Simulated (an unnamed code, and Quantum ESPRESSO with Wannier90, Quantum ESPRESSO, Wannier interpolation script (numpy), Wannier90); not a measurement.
# AgPt: Hall conductivities by two programs

The same cell of AgPt goes through two programs. Which numbers are robust?

Calculated with the unnamed code, and Quantum ESPRESSO with Wannier90; PBE, plane waves, spinors with spin–orbit coupling; Wannier interpolation.

This is a report of a sequence of runs, with most program output left out.

## (1) Set-up

The structure is trigonal, space group R-3m (No. 166). Conventional cell: a = 2.795 Å, b = 2.795 Å, c = 14.239 Å, α = 90.00°, β = 90.00°, γ = 120.00°. Ag has 6 Ag at 2.80 Å and 6 Pt at 2.87 Å nearest. Nearest to Pt lie 6 Pt at 2.80 Å and 6 Ag at 2.87 Å. Farther neighbours are not listed.

The cell is taken from the Materials Project. The cell comes from a database of computed structures and need not be a phase that has been made.

## (2) Self-consistent run, the unnamed code

A spin Hall current needs spin–orbit coupling here, so the states are spinors from the start. The run fixes the density and the energy scale for the windows of the Wannier step. A path through the zone is solved too, as a test for the model.

Input file input.yaml:

```yaml
crystal:
  lattice:
    - [1.3976728764, 0.8069468114, 4.7464981863]
    - [-1.3976728764, 0.8069468114, 4.7464981863]
    - [0.0, -1.6138936228, 4.7464981863]
  atoms:
    - { symbol: Ag, position: [0.0, 0.0, 0.0] }
    - { symbol: Pt, position: [0.5, 0.5, 0.5] }
kpoints:
  mp_grid: { grid: [9, 9, 9] }
  band_path:
    path:
      - [0.0, 0.0, 0.0]
      - [0.5, 0.5, 0.5]
      - [0.8140646552, 0.1859353448, 0.5]
      - [0.5, -0.1859353448, 0.1859353448]
      - [0.5, 0.0, 0.0]
      - [0.0, 0.0, 0.0]
    npoints: 15
scf:
  occupations: { method: fermi_dirac, width: 0.05 }
  n_extra_bands: 17
  max_iter: 120
hamiltonian:
  xc: pbe
  pseudopotentials: { kind: nc_fr }
magnetization:
  noncollinear: true
  spin_orbit: true
basis:
  ecutwfc: 910.0
output:
  write_bands: true
  eigenvalues: true
checkpoint:
  write: ck
```

Run with:

```console
> dft run input.yaml --threads 2 --pin off --max-ram 6144MiB --backend cpu --events-out ev --progress --plain --runs-dir out
```

Run time: 75 s. Hardware: 2 threads of Intel Xeon at 2.70GHz, shared host; peak memory 0.77 GiB; 2.3 min of CPU time.

Numbers from this step:

```
Fermi energy : 20.11 eV
```

The run, held to time reversal, converged; its Fermi energy lies at 20.11 eV on this program's zero.

The cutoff lies under the one recommended for these potentials, to save time; total energies need not be converged at it.

## (3) The Wannier set

Hall sums need up to millions of k-points, far too many to solve directly. Wannier functions carry the Hamiltonian from a coarse mesh to any point. States in the frozen window are kept exactly on the mesh, and the wide outer window gives the s and p orbitals states to project on.

Trial orbitals: Ag 5s, Ag 5p, Ag 4d, Pt 6s, Pt 6p and Pt 5d (36 spinor functions). The windows are counted from the Fermi energy of the run before: outer to 39.1 eV above it, frozen to 3.0 eV.

input.yaml, the sections that differ from step 2:

```yaml
kpoints:
  mp_grid: { grid: [9, 9, 9] }
checkpoint:
  read: ck
  post_process_only: true
output:
  wannier:
    kmesh: [6, 6, 6]
    projections:
      - { species: Ag, l: s, shell: 5 }
      - { species: Ag, l: p, shell: 5 }
      - { species: Ag, l: d, shell: 4 }
      - { species: Pt, l: s, shell: 6 }
      - { species: Pt, l: p, shell: 6 }
      - { species: Pt, l: d, shell: 5 }
    seedname: w
    disentanglement:
      window: [11.13, 59.2]
      frozen_window: [11.13, 23.11]
      conv_tol: 1.0e-07
      mix: 1.0
    minimise: true
    conv_tol: 1.0e-05
    max_iter: 1500
    write_tb: true
# crystal, scf, hamiltonian, magnetization, basis: as in step 2
```

Elapsed: 4.8 min, on 2 threads; peak memory 2.5 GiB; 9.1 min of CPU time.

This step gave:

```
gauge-invariant spread                         : 28.25 Å²
total spread                                   : 35.70 Å²
line searches of the spread                    : 57
subspace iterations                            : 164
mean miss of frozen states between mesh points : 0.004096 eV
```

The run warns that some states missed the solver's threshold; the test on the path below shows whether that reached the model.

## (4) Interpolation on dense meshes

The spin Berry curvature peaks sharply where spin–orbit coupling splits states near the Fermi energy, so the sum is repeated on finer meshes, and a temperature smooths the occupation step.

A script picks the subspace from the projections, lowers the spread by a short descent, and takes spin and orbital operators from the orthonormalised projections. Pairs of states closer than 0.02 eV are damped in the spin and orbital sums (the key broadening serves the optics alone). Meshes are rounded to multiples of the Wannier mesh, and the results are averaged over the point group, which imposes its zeros and equalities. The tops of the windows are set anew from the energies on the Wannier mesh. The key l_leaves_out drops the listed p shells from the orbital operator. 

Input file berry.in:

```
seed = w
model = projections
fermi_energy = 20.11386
temperature = 100
threads = 2
electrons = 21
meshes = 18 18 18  36 36 36  54 54 54
reduce_mesh = true
outer_window = 11.13 58.27
frozen_window = 11.13 23.11
subspace_iterations = 15
spread_steps = 150
start = atomic
l_leaves_out = 2 5  # p shells of the metals
broadening = 0.1
bands_file = bands.tsv
path = 0 0 0  0.5 0.5 0.5  0.81406466 0.18593534 0.5  0.5 -0.18593534 0.18593534  0.5 -0 0  0 0 0
check_window = 1.5
```

Run with:

```console
> python berry.py berry.in
```

Run time: 3.4 min. Hardware: 2 threads; peak memory 0.98 GiB.

The model follows the run's bands within 1.5 eV of the Fermi energy to 2.9 meV r.m.s. and 15 meV at worst, inside the 50 and 400 meV that were set as limits.

On the meshes from coarse to fine the spin Hall component z:xy at 100 K reads 1159, 1146 and 1153 (hbar/e) S/cm. The last step changes it by under 1 %, so at the Fermi energy the sum has settled for this model.

T = 100 K, mesh [54, 54, 54]. Table of spin Hall conductivity by shift of the Fermi energy, zero at the neutral filling; values in (hbar/e) S/cm:

| shift of the Fermi energy (eV) | z:xy | x:yz | y:zx |
| --- | --- | --- | --- |
| -1.50 | -200 | 202 | 118 |
| -1.40 | -339 | 359 | 324 |
| -1.30 | -168 | 570 | 555 |
| -1.20 | 27.1 | 703 | 698 |
| -1.10 | 277 | 734 | 736 |
| -1.00 | 442 | 766 | 753 |
| -0.90 | 667 | 858 | 814 |
| -0.80 | 842 | 865 | 824 |
| -0.65 | 1073 | 788 | 761 |
| -0.55 | 1178 | 710 | 683 |
| -0.45 | 1177 | 693 | 642 |
| -0.35 | 1166 | 648 | 574 |
| -0.25 | 1185 | 632 | 550 |
| -0.15 | 1108 | 644 | 561 |
| -0.05 | 1090 | 664 | 578 |
| 0.00 | 1153 | 682 | 593 |
| 0.05 | 1166 | 700 | 608 |
| 0.15 | 1168 | 733 | 639 |
| 0.25 | 1244 | 760 | 668 |
| 0.35 | 1329 | 802 | 707 |
| 0.45 | 1266 | 798 | 708 |
| 0.55 | 1141 | 720 | 648 |
| 0.65 | 972 | 636 | 583 |
| 0.80 | 686 | 558 | 519 |
| 0.90 | 601 | 510 | 476 |
| 1.00 | 492 | 476 | 445 |
| 1.10 | 426 | 434 | 405 |
| 1.20 | 389 | 396 | 367 |
| 1.30 | 346 | 363 | 335 |
| 1.40 | 317 | 328 | 300 |
| 1.50 | 302 | 298 | 270 |

## (5) Self-consistent run, Quantum ESPRESSO

The second program starts from the same cell.

Input file scf.in:

```
&control
  calculation = 'scf', prefix = 'w', outdir = './tmp', pseudo_dir = './pseudo'
/
&system
  ibrav = 0, nat = 2, ntyp = 2
  ecutwfc = 71
  occupations = 'smearing', smearing = 'fd', degauss = 0.003675
  nbnd = 55
  noncolin = .true., lspinorb = .true.
/
&electrons
  conv_thr = 1e-09, mixing_beta = 0.4, mixing_mode = 'plain', electron_maxstep = 100
/
CELL_PARAMETERS angstrom
 1.39767288 0.80694681 4.74649819
 -1.39767288 0.80694681 4.74649819
 0.00000000 -1.61389362 4.74649819
ATOMIC_SPECIES
 Ag 1.0 Ag.upf
 Pt 1.0 Pt.upf
ATOMIC_POSITIONS crystal
 Ag 0.00000000 0.00000000 0.00000000
 Pt 0.50000000 0.50000000 0.50000000
K_POINTS automatic
 9 9 9 0 0 0
```

Run with:

```console
> OMP_NUM_THREADS=1 mpirun -n 2 pw.x -nk 2 -in scf.in > scf.out
```

This step gave:

```yaml
fermi_energy: 20.11 eV
```

The run, held to time reversal, converged; its Fermi energy lies at 20.11 eV on this program's zero.

## (6) States on the Wannier mesh

This interface needs every point of a uniform mesh, without symmetry, and many empty states for the outer window.

Input file nscf.in:

```
&control
  calculation = 'nscf', prefix = 'w', outdir = './tmp', pseudo_dir = './pseudo', verbosity = 'low'
/
&system
  ibrav = 0, nat = 2, ntyp = 2
  ecutwfc = 71
  occupations = 'smearing', smearing = 'fd', degauss = 0.003675
  nbnd = 90
  noncolin = .true., lspinorb = .true.
  nosym = .true., noinv = .true.
/
&electrons
  conv_thr = 1e-09, mixing_beta = 0.4, mixing_mode = 'plain', electron_maxstep = 100, diago_full_acc = .true.
/
CELL_PARAMETERS angstrom
 1.39767288 0.80694681 4.74649819
 -1.39767288 0.80694681 4.74649819
 0.00000000 -1.61389362 4.74649819
ATOMIC_SPECIES
 Ag 1.0 Ag.upf
 Pt 1.0 Pt.upf
ATOMIC_POSITIONS crystal
 Ag 0.00000000 0.00000000 0.00000000
 Pt 0.50000000 0.50000000 0.50000000
K_POINTS crystal
216
 0.0000000000 0.0000000000 0.0000000000 0.00462963
 0.0000000000 0.0000000000 0.1666666667 0.00462963
 0.0000000000 0.0000000000 0.3333333333 0.00462963
 ... (the rest of the uniform mesh)
```

Run with:

```console
> OMP_NUM_THREADS=1 mpirun -n 2 pw.x -nk 2 -in nscf.in > nscf.out
```

## (7) The interface to Wannier90

Overlaps between neighbouring points give spreads and the position operator; the spin matrices serve the spin current.

Input file pw2wan.in:

```
&inputpp
  outdir = './tmp', prefix = 'w', seedname = 'w'
  write_mmn = .true., write_amn = .true., write_spn = .true., spn_formatted = .true.
/
```

Run with:

```console
> OMP_NUM_THREADS=1 mpirun -n 2 pw2wannier90.x -in pw2wan.in > pw2wannier90.out
```

## (8) Wannier90

The subspace is chosen for smoothness across the zone with the frozen states kept; with no localisation steps the functions are the projections of the trial orbitals on that subspace.

Input file w.win:

```
num_wann = 36
num_bands = 74
exclude_bands = 1-16
dis_win_max = 60.61
dis_froz_max = 23.11
dis_num_iter = 100
dis_conv_tol = 1e-7
dis_mix_ratio = 0.8
num_iter = 0
conv_tol = 1e-6
conv_window = 4
num_print_cycles = 50
guiding_centres = true
spinors = true
spn_formatted = true
write_u_matrices = true
begin projections
f=0.000000,0.000000,0.000000:s;p;d
f=0.500000,0.500000,0.500000:s;p;d
end projections
begin unit_cell_cart
ang
 1.39767288 0.80694681 4.74649819
 -1.39767288 0.80694681 4.74649819
 0.00000000 -1.61389362 4.74649819
end unit_cell_cart
begin atoms_frac
Ag 0.00000000 0.00000000 0.00000000
Pt 0.50000000 0.50000000 0.50000000
end atoms_frac
mp_grid = 6 6 6
begin kpoints
 0.0000000000 0.0000000000 0.0000000000
 0.0000000000 0.0000000000 0.1666666667
 0.0000000000 0.0000000000 0.3333333333
 ... (the rest of the uniform mesh)
end kpoints
```

Run with:

```console
> OMP_NUM_THREADS=1 mpirun -n 2 wannier90.x w > wannier90.out
```

Wannier90's subspace iteration was stopped at its cap, which is common practice; the check of the interpolation is the first test of the model.

Numbers from this step:

| Property | Result |
| --- | --- |
| gauge-invariant spread | 27.46 Å² |
| diagonal spread | 7.96e-4 Å² |
| off-diagonal spread | 20.42 Å² |
| total spread | 47.88 Å² |

Interpolated by postw90 (geninterp) along a path through the zone, the model misses the run's bands near the Fermi energy by 4.9 meV r.m.s. (26 meV at most).

## (9) Interpolation on dense meshes

The same sums are made on Wannier90's model.

A script takes Wannier90's subspace and gauge as they are, with no iterations of its own, and reads the exact spin matrices. Pairs of states closer than 0.02 eV are damped in the spin and orbital sums (the key broadening serves the optics alone). Meshes are rounded to multiples of the Wannier mesh, and the results are averaged over the point group, which imposes its zeros and equalities. 

Input file berry.in:

```
seed = w
model = wannier90
reduce_mesh = true
fermi_energy = 20.11406
temperature = 100
threads = 2
electrons = 21
meshes = 18 18 18  36 36 36  54 54 54
outer_window = 11.08 60.61
frozen_window = 11.08 23.11
broadening = 0.2
```

Run with:

```console
> python berry.py berry.in
```

The job ended after 82 s (2 threads; peak memory 0.74 GiB).

The model follows the run's bands within 1.5 eV of the Fermi energy to 4.9 meV r.m.s. and 26 meV at worst, inside the 50 and 400 meV that were set as limits.

On the meshes from coarse to fine the spin Hall component z:xy at 100 K reads 1128, 1109 and 1156 (hbar/e) S/cm. The last step changes it by about 4 %.

## (10) Side by side

Potentials: norm-conserving in the unnamed code, norm-conserving in Quantum ESPRESSO (the same PseudoDojo files). Cutoffs 910 and 966 eV, self-consistent meshes 9×9×9 and 9×9×9, smearing 0.05 and 0.05 eV.

| quantity | unnamed code | Quantum ESPRESSO |
| --- | --- | --- |
| spin Hall conductivity ((hbar/e) S/cm) | 1153 | 1156 |
| miss along the path near the Fermi energy, r.m.s. (eV) | 0.002874 | 0.0049 |

The runs together, line z:xy. The spin Hall conductivity, z:xy by shift of the Fermi energy, zero at the neutral filling; values in (hbar/e) S/cm:

| shift of the Fermi energy (eV) | unnamed code | Quantum ESPRESSO |
| --- | --- | --- |
| -1.50 | -200 | -189 |
| -1.35 | -216 | -236 |
| -1.20 | 27.1 | -10.4 |
| -1.05 | 363 | 329 |
| -0.95 | 558 | 529 |
| -0.80 | 842 | 821 |
| -0.65 | 1073 | 1058 |
| -0.50 | 1187 | 1166 |
| -0.35 | 1166 | 1146 |
| -0.20 | 1163 | 1136 |
| -0.05 | 1090 | 1107 |
| 0.00 | 1153 | 1156 |
| 0.05 | 1166 | 1140 |
| 0.20 | 1243 | 1248 |
| 0.35 | 1329 | 1336 |
| 0.50 | 1179 | 1204 |
| 0.65 | 972 | 958 |
| 0.80 | 686 | 703 |
| 0.95 | 554 | 542 |
| 1.05 | 457 | 455 |
| 1.20 | 389 | 391 |
| 1.35 | 328 | 328 |
| 1.50 | 302 | 302 |

## (11) By hand

The volume an atom is 16.06 Å³, and its cube root, d = 2.52 Å, serves as a length scale. One conductance quantum over that length gives (e²/h)/d = 3.874×10⁻⁵ S / 2.52×10⁻⁸ cm = 1537 S/cm. The computed 1156 (ħ/e) × S/cm is 0.75 of that. For a sample with a resistivity of 50 μΩ cm (σ = 2×10⁴ S/cm, a value assumed for the example) the spin Hall angle, θ = (2e/ħ) σ_s/σ, would be 2 × 1156/20000 = 12 %; authors who leave out the factor 2 quote half of that.

## (12) Results

- spin Hall conductivity, the unnamed code: 1153 (hbar/e) S/cm
- spin Hall conductivity, Quantum ESPRESSO: 1156 (hbar/e) S/cm

What this shows: The spin Hall conductivities, 1153 and 1156, differ by 0.26 % of the larger, which lies inside the last mesh step of the sums (47), so no difference between the programs is shown. Along the transition series the intrinsic spin Hall conductivity tends to be negative up to about seven s and d electrons an atom and positive beyond, following the sign of L·S. This crystal has 10, and its sign follows the trend. Over the scan the two curves (z:xy) lie furthest apart at a shift of -1.20 eV (27.1 against -10.4), which is 2.8 % of the larger curve's peak. Both models are summed by one script on like meshes, so this tests the states and the Wannier functions, not the sum. The spin operators differ too: projected for the unnamed code, exact for Quantum ESPRESSO. Only the intrinsic part is computed; wherever there are carriers, scattering adds side-jump and skew parts of either sign. The cell comes from a database of computed structures and need not be a phase that has been made.

[Logs and program files are shortened in this print: banners, set-up blocks, solver, clock and traceback lines can be left out without a mark of their own.]

[Logs are printed without paths, hosts, clocks, repeated set-up lines and the standing remarks that a program may print on its own settings, such as how far it seeks lower states.]

[Hosts, paths, dates, database ids (printed as entryN), source tags and the programs' standing remarks are cut or masked in the printed files.]

[Where a cell is said to come from a database of computed structures, the database is the Materials Project.]

[Lattice constants of own cells that a recipe calls measured were typed without a cited source.]

[This study's Quantum ESPRESSO runs used version 7.5.]
